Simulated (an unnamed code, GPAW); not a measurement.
# BaHg2N2 (model structure): what the settings do to the optical spectrum

Settings are changed, step by step, from a base run on BaHg2N2 (model structure). The cell was made here by substitution or stacking, whether or not such a phase is known. It was built so: All Cd replaced by Hg and P replaced by N in the P-3m1 structure of BaCd2P2. The cell is first relaxed with the unnamed code.

Method: DFT, RPBE, plane-wave PAW (GPAW data sets), scalar-relativistic, RPA, optical limit, in GPAW 26.7.0.

**1. The structure**

Symmetry: P-3m1, No. 164, trigonal system. The conventional cell has a = 3.903 Å, b = 3.903 Å, c = 6.697 Å, α = 90.00°, β = 90.00°, γ = 120.00°. Hg has 4 N at 2.35 to 2.42 Å nearest. Nearest to Ba lie 6 N at 2.88 Å. N has 4 Hg at 2.35 to 2.42 Å and 3 Ba at 2.88 Å nearest. All Cd replaced by Hg and P replaced by N in the P-3m1 structure of BaCd2P2. Farther neighbours and most contacts between anions are not listed.

Coordinates:

```
Hg Ba N
1.0
     3.90251    0.00000    0.00000
    -1.95125    3.37967    0.00000
     0.00000    0.00000    6.69725
Hg Ba N
2 1 2
Direct
  0.33333 0.66667 0.63031
  0.66667 0.33333 0.36969
  0.00000 0.00000 0.00000
  0.33333 0.66667 0.26843
  0.66667 0.33333 0.73157
```

**2. Relaxation**

The structure was built or cut out here, so it is relaxed before any spectrum is computed.

This step: DFT, RPBE, plane-wave PAW, default files, scalar-relativistic, relaxation (unnamed code).

Contents of input.yaml:

```yaml
crystal:
  lattice:
    - [3.9025087308, 2.9e-09, 0.0]
    - [-1.9512543679, 3.3796716979, 0.0]
    - [0.0, 0.0, 6.6972471]
  atoms:
    - { symbol: Hg, position: [0.3333333333, 0.6666666667, 0.63031196] }
    - { symbol: Hg, position: [0.6666666667, 0.3333333333, 0.36968804] }
    - { symbol: Ba, position: [0.0, 0.0, 0.0] }
    - { symbol: "N", position: [0.3333333333, 0.6666666667, 0.26842855] }
    - { symbol: "N", position: [0.6666666667, 0.3333333333, 0.73157145] }
kpoints:
  mp_grid: { grid: [7, 7, 4] }
scf:
  occupations: { method: fermi_dirac, width: 0.05 }
hamiltonian:
  xc: rpbe
output:
  forces: true
  stress: true
relax:
  f_tol: 0.02
  max_steps: 50
  cell: {}
```

The run is started by

```bash
$ dft run input.yaml --threads 1 --pin off --max-ram 4096MiB --backend cpu --events-out ev --progress --plain --runs-dir out
```

Numbers of over 12 decimals in the logs are rounded to 6 here.

The program printed:

```text
Engine: dft, aarch64-unknown-linux-gnu
Pseudopotentials: kind: paw
Pseudopotential: Hg, paw, valence charge 20, recommended cutoff 420 eV (normal), Hg.paw
Pseudopotential: Ba, paw, valence charge 10, recommended cutoff 420 eV (normal), Ba.paw
Pseudopotential: N, paw, valence charge 5, recommended cutoff 420 eV (normal), N.paw
Functional definition: RPBE
  parameter kappa = 0.804
[...]
cell:  # Å, volume = 100.0282 Å³
    - [4.028505, 2.9867907527661e-9, 1.1879211248531435e-17]
    - [-2.014252, 3.488787, 0]
    - [2.038637669730659e-17, 1.177008007399108e-17, 7.117113]
  atoms:
    - { symbol: Hg, position: [0.333333, 0.666667, 0.646003] }
    - { symbol: Hg, position: [0.666667, 0.333333, 0.353997] }
    - { symbol: Ba, position: [0, 0, 0] }
    - { symbol: N, position: [0.333333, 0.666667, 0.246058] }
    - { symbol: N, position: [0.666667, 0.333333, 0.753942] }
[key lines of the parts left out:]
SCF converged after 6 iterations
Free energy (F): -34383.874118 eV
Fermi energy:    11.315373 eV
P = ⅓ Tr σ = 0.0026 GPa (0.026 kbar)
```

Elapsed: 53 s, on 1 thread of Arm Neoverse V1, shared host; peak memory 0.41 GiB.

Step by step:

```
step  energy less that of the first step (eV)  largest force component (eV/Å)  pressure (GPa)  volume (Å³)
   1                                   0.0000                          1.1620           13.02        88.33
   2                                  -0.5448                          0.3208           -0.60       100.92
   3                                  -0.5762                          0.1444            0.02        99.69
   4                                  -0.5826                          0.1253           -1.01       100.99
   5                                  -0.5909                          0.0431           -0.13        99.70
   6                                  -0.5920                          0.0200           -0.01        99.56
   7                                  -0.5922                          0.0004            0.00        99.57
  8*                                  -0.6151                          0.0017            0.29        99.57
   9                                  -0.6152                          0.0011            0.02        99.99
  10                                  -0.6151                          0.0003            0.00       100.03
 11*                                  -0.6157                          0.0002            0.00       100.03
```

Relaxation steps marked * repeat the geometry before them on a plane-wave basis chosen anew for their cell, so energy and pressure can jump there.

Forces are held to the 12 operations that the run works with; a distortion that breaks them can't arise in this run.

```
conventional cell, symmetrised  before  after   change
                         a (Å)   3.903  4.029   +3.2 %
                         b (Å)   3.903  4.029   +3.2 %
                         c (Å)   6.697  7.117   +6.3 %
              volume (Å³/atom)   17.67  20.01  +13.2 %
```

The atoms that moved most (Å, as changes of fractional coordinates times the final cell):

```
atom     dx     dy      dz  length
  N5  0.000  0.000   0.159   0.159
  N4  0.000  0.000  -0.159   0.159
 Hg1  0.000  0.000   0.112   0.112
 Hg2  0.000  0.000  -0.112   0.112
```

Final coordinates:

```cif
data_structure
_symmetry_space_group_name_H-M 'P 1'
_symmetry_Int_Tables_number 1
_cell_length_a 4.0285
_cell_length_b 4.0285
_cell_length_c 7.1171
_cell_angle_alpha 90.000
_cell_angle_beta 90.000
_cell_angle_gamma 120.000
_cell_volume 100.03
loop_
_atom_site_label
_atom_site_type_symbol
_atom_site_fract_x
_atom_site_fract_y
_atom_site_fract_z
_atom_site_occupancy
Hg1 Hg 0.33333 0.66667 0.64600 1
Hg2 Hg 0.66667 0.33333 0.35400 1
Ba3 Ba 0.00000 0.00000 0.00000 1
N4 N 0.33333 0.66667 0.24606 1
N5 N 0.66667 0.33333 0.75394 1
```

The relaxation ends with a largest force component of 2.0e-4 eV/Å and a pressure of 0.00 GPa.

**3. Ground state**

The self-consistent density comes first; it also tells whether there is a gap, which decides the occupations and the need for a Drude term.

This step: DFT, RPBE, plane-wave PAW (GPAW data sets), scalar-relativistic, ground state (GPAW 26.7.0).

Contents of gs.py:

```python
from ase import Atoms
from ase.dft.bandgap import bandgap
from gpaw import GPAW, PW, FermiDirac

atoms = Atoms(['Hg', 'Hg', 'Ba', 'N', 'N'],
              cell=[[4.028504618401, 0.000000003001, 0.000000000000],
                    [-2.014252311800, 3.488787337298, 0.000000000000],
                    [0.000000000000, 0.000000000000, 7.117113392900]],
              scaled_positions=[[0.333333333333, 0.666666666667, 0.646002892200],
                                [0.666666666667, 0.333333333333, 0.353997107800],
                                [0.000000000000, 1.000000000000, 1.000000000000],
                                [0.333333333333, 0.666666666667, 0.246058025000],
                                [0.666666666667, 0.333333333333, 0.753941975000]],
              pbc=[True, True, True])
atoms.calc = GPAW(mode=PW(400), xc='RPBE', kpts={'size': (7, 7, 3), 'gamma': True},
                  occupations=FermiDirac(0.05), maxiter=150, txt='gs.txt')
print('energy (eV)', atoms.get_potential_energy())
print('Fermi level (eV)', atoms.calc.get_fermi_level())
print('valence electrons', atoms.calc.get_number_of_electrons())
print('gap (eV)', bandgap(atoms.calc, output=None)[0])
print('direct gap (eV)', bandgap(atoms.calc, direct=True, output=None)[0])
atoms.calc.write('gs.gpw')
```

The run is started by

```bash
$ OMP_NUM_THREADS=1 python gs.py
```

The program printed:

```text
__  _  _
 | _ |_)|_||  |
 |__||  | ||/\| - 26.7.0

Versions:
  Python: 3.12.14
  ASE:    3.29.0
  Numpy:  2.5.5
  Scipy:  1.18.1
  Libxc:  7.0.0

Input parameters:
  mode=PW(ecut=400.0),
  kpts=MonkhorstPack(size=(7, 7, 3), gamma=True),
  maxiter=150,
  occupations=Occupations(name='fermi-dirac', width=0.05, fixmagmom=False),
  xc=XC(name='RPBE')

Diagonalizing LCAO Hamiltonian
Converting LCAO to pw mode

         Ba

[...]
|          0 |       -55.706 |     2.000 |
|        ... |               |           |
|         19 |         0.979 |     2.000 |
|         20 |         1.383 |     2.000 |
[...]
|         34 |        15.630 |     0.000 |
|        ... |               |           |
|         36 |        15.780 |     0.000 |

No gap
No difference between direct/indirect transitions

--- standard output ---
energy (eV) -12.747474
Fermi level (eV) 7.095138
valence electrons 56.0
gap (eV) 0.0
direct gap (eV) 0.0
[key lines of the parts left out:]
Converged in 11 steps
Free energy:     -12.749720
dipole moment: (-12.194377, -21.121280, -43.087333)  # |e|*Ang
```

Read-outs, printed or worked out from the files:

| Quantity | Value |
| --- | --- |
| energy | -12.75 eV |
| Fermi energy | 7.095 eV |
| electrons | 56 |

There are states at the Fermi level within the smearing, so the occupations stay smeared and the carriers get a Drude term.

**4. Bands for the response**

The response needs many more empty bands than the density does.

This step: DFT, RPBE, plane-wave PAW (GPAW data sets), scalar-relativistic, bands at fixed density (GPAW 26.7.0).

Contents of nscf.py:

```python
from ase.dft.bandgap import bandgap
from gpaw import GPAW, FermiDirac

calc = GPAW('gs.gpw').fixed_density(kpts={'size': (12, 12, 6), 'gamma': True}, nbands=68, convergence={'bands': 62},
                                    occupations=FermiDirac(0.05), txt='nscf.txt')
print('gap (eV)', bandgap(calc, output=None)[0])
print('direct gap (eV)', bandgap(calc, direct=True, output=None)[0])
print('top band over the Fermi level (eV)', min(calc.get_eigenvalues(kpt=k)[61] for k in range(len(calc.get_ibz_k_points()))) - calc.get_fermi_level())
calc.write('full.gpw', mode='all')
```

The run is started by

```bash
$ OMP_NUM_THREADS=1 python nscf.py
```

The program printed:

```text
Diagonalizing LCAO Hamiltonian
Converting LCAO to pw mode
convergence criteria:
- Maximum integral of absolute [eigenst]ate change: 4e-08 eV^2 / valence electron
maximum number of iterations: 150

SCF iterations
|iter     |      energy | eigst |  dens |
|iter:   1||             | +2.95 |       |
|iter:   2||             | +1.77 |       |
|iter:   3||             | +0.62 |       |
[...]
|iter:  14||             | -6.83 |       |
|iter:  15||             | -7.17 |       |
|iter:  16||             | -7.48c|       |
SCF steps: 16
  __  _  _
 | _ |_)|_||  |
 |__||  | ||/\| - 26.7.0

Versions:
  Python: 3.12.14
  ASE:    3.29.0
  Numpy:  2.5.5
  Scipy:  1.18.1
  Libxc:  7.0.0

Input parameters:
  mode=PW(ecut=400.0),
  convergence={'bands': 62},
  gpts=array([20, 20, 35]),
  kpts=MonkhorstPack(size=(12, 12, 6), gamma=True),
  maxiter=150,
  nbands=68,
  occupations=Occupations(name='fermi-dirac', width=0.05, fixmagmom=False),
  parallel={},
  xc=XC(name='RPBE')

--- standard output ---
gap (eV) 0.0
direct gap (eV) 0.0
top band over the Fermi level (eV) 23.042462
```

**5. Dielectric function, RPA**

Local fields let the induced charge screen the field inside the cell, which as a rule lowers ε, most along directions where the density is uneven.

This step: DFT, RPBE, plane-wave PAW (GPAW data sets), scalar-relativistic, RPA, optical limit (GPAW 26.7.0).

Contents of df.py:

```python
from gpaw.response.df import DielectricFunction

df = DielectricFunction('full.gpw', frequencies={'type': 'nonlinear', 'domega0': 0.03, 'omega2': 8},
                        ecut=50,
                        eta=0.05,
                        nbands=62,
                        rate=0.1,
                        txt='df.txt')
for direction in ['x', 'z']:
    df.get_dielectric_function(xc='RPA', direction=direction, filename=f'df_{direction}.csv')
```

The run is started by

```bash
$ OMP_NUM_THREADS=1 python df.py
```

The program printed:

```text
Using integrator: PointIntegrator
NonLinearFrequencyDescriptor(from 0.000 to 89.005 eV, 530 points)
Nonperiodic BCs:  [False False False]
Using integrator: PointIntegrator
NonLinearFrequencyDescriptor(from 0.000 to 89.005 eV, 530 points)
Nonperiodic BCs:  [False False False]
Using integrator: PointIntegrator

Calculating chi0 body with:
    Ground state adapter containing:
    Number of spins: 1
    Number of kpoints: 864
    Number of irreducible kpoints: 100
    Number of completely occupied states: 24
    Number of partially occupied states: 29

[...]
Integral kind: spectral function wings

Calculating drude chi0 with:
    Number of frequency points:530
    Plasma frequency decay rate: 0.1 eV

    Ground state adapter containing:
    Number of spins: 1
    Number of kpoints: 864
    Number of irreducible kpoints: 100
    Number of completely occupied states: 24
    Number of partially occupied states: 29

Symmetries of q_c:
    Direct symmetries (Uq -> q): 12
    Indirect symmetries (TUq -> q): 0
In total 12 allowed symmetries.

100 groups of equivalent kpoints. 88.425926% reduction.

Integral kind: intraband
Plasma frequency:
[[0.49-0.j 0.  -0.j 0.  -0.j]
 [0.  -0.j 0.49-0.j 0.  -0.j]
 [0.  -0.j 0.  -0.j 0.44+0.j]]
```

The Im ε has structure finer than the step of the table below, so its rows give means over 0.5 eV, whole bins alone (the curve runs from 0.305 to 23.0 eV). Peaks (eV: height): E ∥ x 0.52: 18.2, 0.75: 17.9, 0.88: 19.1, 1.18: 13.8, 1.73: 15.9, 2.59: 9.88; E ∥ z 0.59: 14.5, 1.35: 10.7, 1.88: 14.1, 3.02: 8.47, 5.32: 7.48, 6.87: 6.17.

Sum at mesh points, not converged in k. Table of Im ε by photon energy; means over each step:

```
photon energy (eV)  E ∥ x  E ∥ z
               1.0   14.4   7.56
               1.5   11.4   8.67
               2.0   9.69   9.86
               2.5   8.20   6.64
               3.0   7.51   6.51
               3.5   7.19   5.35
               4.0   7.98   5.34
               4.5   6.91   4.33
               5.0   5.92   6.05
               5.5   4.92   5.72
               6.0   4.42   5.15
               6.5   4.02   5.17
               7.0   3.68   5.55
               7.5   3.71   4.73
               8.0   3.60   3.23
               8.5   2.88   2.73
               9.0   2.45   2.87
               9.5   2.29   2.62
              10.0   1.57   2.10
              10.5   1.80   1.89
              11.0   1.84   1.63
              11.5   1.37   1.66
              12.0   1.12   1.58
              12.5   1.04   1.25
              13.0  0.912   1.06
              13.5  0.891  0.916
              14.0  0.812  0.991
              14.5  0.830  0.884
              15.0  0.805  0.890
              15.5  0.853  0.922
              16.0  0.885  0.805
              16.5  0.870  0.873
              17.0  0.843  0.873
              17.5  0.905  1.000
              18.0   1.04  0.915
              18.5   1.10  0.834
              19.0   1.11  0.849
              19.5  0.896  0.844
              20.0  0.892  0.902
              20.5  0.894  0.918
              21.0  0.955  0.908
              21.5   1.03  0.977
              22.0  0.976  0.987
              22.5   1.01   1.02
```

**6. Carrier damping, 0.01 eV**

The carriers' scattering rate is a typed number in the Drude term.

Changes to df.py since step 5:

```diff
@@ -6,5 +6,5 @@
                         nbands=62,
-                        rate=0.1,
+                        rate=0.01,
                         txt='df.txt')
-for direction in ['x', 'z']:
+for direction in ['x']:
     df.get_dielectric_function(xc='RPA', direction=direction, filename=f'df_{direction}.csv')
```

The run is started by

```bash
$ OMP_NUM_THREADS=1 python df.py
```

The program printed:

```text
Using integrator: PointIntegrator
NonLinearFrequencyDescriptor(from 0.000 to 89.005 eV, 530 points)
Nonperiodic BCs:  [False False False]
Using integrator: PointIntegrator
NonLinearFrequencyDescriptor(from 0.000 to 89.005 eV, 530 points)
Nonperiodic BCs:  [False False False]
Using integrator: PointIntegrator

Calculating chi0 body with:
    Ground state adapter containing:
    Number of spins: 1
    Number of kpoints: 864
    Number of irreducible kpoints: 100
    Number of completely occupied states: 24
    Number of partially occupied states: 29

[...]
Integral kind: spectral function wings

Calculating drude chi0 with:
    Number of frequency points:530
    Plasma frequency decay rate: 0.01 eV

    Ground state adapter containing:
    Number of spins: 1
    Number of kpoints: 864
    Number of irreducible kpoints: 100
    Number of completely occupied states: 24
    Number of partially occupied states: 29

Symmetries of q_c:
    Direct symmetries (Uq -> q): 12
    Indirect symmetries (TUq -> q): 0
In total 12 allowed symmetries.

100 groups of equivalent kpoints. 88.425926% reduction.

Integral kind: intraband
Plasma frequency:
[[0.49-0.j 0.  -0.j 0.  -0.j]
 [0.  -0.j 0.49-0.j 0.  -0.j]
 [0.  -0.j 0.  -0.j 0.44+0.j]]
```

The Im ε has structure finer than the step of the table below, so its rows give means over 0.5 eV, whole bins alone (the curve runs from 0.305 to 23.0 eV). Peaks (eV: height): base run 0.52: 18.2, 0.75: 17.9, 0.88: 19.1, 1.18: 13.8, 1.73: 15.9, 2.59: 9.88; carrier damping, 0.01 eV 0.52: 17.9, 0.75: 17.8, 0.88: 19.0, 1.18: 13.7, 1.73: 15.9, 2.59: 9.87.

The runs together. The Im ε by photon energy; means over each step:

```
photon energy (eV)  base run  carrier damping, 0.01 eV
               1.0      14.4                      14.3
               1.5      11.4                      11.4
               2.0      9.69                      9.68
               2.5      8.20                      8.20
               3.0      7.51                      7.51
               3.5      7.19                      7.19
               4.0      7.98                      7.98
               4.5      6.91                      6.91
               5.0      5.92                      5.92
               5.5      4.92                      4.92
               6.0      4.42                      4.42
               6.5      4.02                      4.02
               7.0      3.68                      3.68
               7.5      3.71                      3.71
               8.0      3.60                      3.60
               8.5      2.88                      2.88
               9.0      2.45                      2.45
               9.5      2.29                      2.29
              10.0      1.57                      1.57
              10.5      1.80                      1.80
              11.0      1.84                      1.84
              11.5      1.37                      1.37
              12.0      1.12                      1.12
              12.5      1.04                      1.04
              13.0     0.912                     0.912
              13.5     0.891                     0.891
              14.0     0.812                     0.812
              14.5     0.830                     0.830
              15.0     0.805                     0.805
              15.5     0.853                     0.853
              16.0     0.885                     0.885
              16.5     0.870                     0.870
              17.0     0.843                     0.843
              17.5     0.905                     0.905
              18.0      1.04                      1.04
              18.5      1.10                      1.10
              19.0      1.11                      1.11
              19.5     0.896                     0.896
              20.0     0.892                     0.892
              20.5     0.894                     0.894
              21.0     0.955                     0.955
              21.5      1.03                      1.03
              22.0     0.976                     0.976
              22.5      1.01                      1.01
```

(Continued in part 2 of 2.)

[Machine, clock and banner lines and Python warnings are left out of the logs.]

[Logs are printed without paths, hosts, clocks, repeated set-up lines and the standing remarks that a program may print on its own settings, such as how far it seeks lower states.]

[Hosts, paths, dates, database ids (printed as entryN), source tags and the programs' standing remarks are cut or masked in the printed files.]
